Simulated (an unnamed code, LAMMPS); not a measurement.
# Settings and their price: liquid diethyl ether at 340 K (90 atoms)

Density of this cell: 0.710 g/cm³. The cell holds 90 atoms: 24 C, 6 O and 60 H. Cell: a = 10.132 Å, b = 10.132 Å, c = 10.132 Å, α = 90.0°, β = 90.0°, γ = 90.0°. 6 diethyl ether placed at random, at 0.71 g/cm³; overlaps pushed apart, then 10 ps at 490 K with MMFF94 bonds, angles, torsions, charges and radii (Halgren, J. Comput. Chem. 17, 490 (1996)) in harmonic and 12-6 forms. Snapshot after 20 ps at 340 K and fixed volume.

Geometry: as built.

Reference run: Kohn-Sham DFT, PBE+D3(BJ), PAW (set soft_2), plane waves (unnamed code), cutoff 420 eV, Γ point, gaussian smearing of 0.05 eV.

* r.m.s. force component: 0.875 eV/Å
* pressure: 2.367 GPa
* gap (highest filled to lowest empty level): 4.448 eV
* SCF cycles: 9
* time: 6.6 s on 4 threads of Arm Neoverse V2, shared host

**Question.** The same geometry is run again with each of these changes. How far do the results move, and how long does each run take?
- cutoff 200 eV
- dispersion D3(BJ)+ATM
- k-mesh 2×2×2
- support functions high
- norm-conserving potentials (1240 eV)
- functional revPBE+D3(BJ)
- cutoff 350 eV
- functional HSE06+D3(BJ)

Differences are against the plane-wave reference (Kohn-Sham DFT, PBE+D3(BJ), PAW (set soft_2), plane waves), whose r.m.s. force component is 0.875 eV/Å. Energies are set beside the reference only for runs with its functional, potentials and electron count. The program adds a Pulay correction for the finite basis to its stress, so pressure follows the cutoff otherwise than in a code without one. Times are for 4 threads of Arm Neoverse V2, shared host. The reference's time includes grids, which some other runs skip.

```csv
run,"Δ force, r.m.s. (meV/Å)",share of r.m.s. force (%),Δ energy (meV/atom),Δ pressure (GPa),Δ gap (eV),cycles,time,host memory (GiB)
reference,-,-,-,-,-,9,6.6 s,0.95
cutoff 200 eV,555,63.5,1018,2.51,-0.0527,9,2.9 s,0.46
dispersion D3(BJ)+ATM,0.253,0.0289,-,0.0358,0,9,7.7 s,0.95
k-mesh 2×2×2,2.18,0.249,0.0319,0.0011,-0.0151,9,46 s,4.2
support functions high,6.04,0.691,-3.72,-0.033,7.0e-4,32,8.4 min,7.5
norm-conserving potentials (1240 eV),9.46,1.08,-,-0.0288,-8.0e-4,12,29 s,3.2
functional revPBE+D3(BJ),63.7,7.28,-,0.323,0.144,9,6.4 s,0.95
cutoff 350 eV,24.5,2.80,19.0,0.132,-0.0038,9,4.9 s,0.78
functional HSE06+D3(BJ),167,19.1,-,-1.62,1.50,16,71 s,1.8
```

Among the changes of functional, dispersion, potentials or spin set against this reference, functional HSE06+D3(BJ) moves the forces most, by 167 meV/Å r.m.s. (19 %). Among numerical settings the force difference runs from 2.2 meV/Å (k-mesh 2×2×2) to 555 meV/Å (cutoff 200 eV). At 90 atoms the run with support functions high takes roughly 77 times the time of plane waves (whose run also made extra analyses, so the like-for-like ratio is larger), in 32 SCF cycles against 9. In energy the support functions at preset levels lie below plane waves at 420 eV. Their grid holds more waves than that cutoff, so part of the difference is likely the reference's own basis error. The gap changes by +1.50 eV with HSE06 (besides, the parameters of the dispersion term change with the functional). 

[Logs are printed without paths, hosts, clocks, repeated set-up lines and the standing remarks that a program may print on its own settings, such as how far it seeks lower states.]

[Hosts, paths, dates, database ids (printed as entryN), source tags and the programs' standing remarks are cut or masked in the printed files.]

[The MMFF94 radii named for the starting cell were scaled by 0.96; in molecules described by MMFF94, hydrogen bound to N, O or S took a small fixed 12-6 site in their place.]
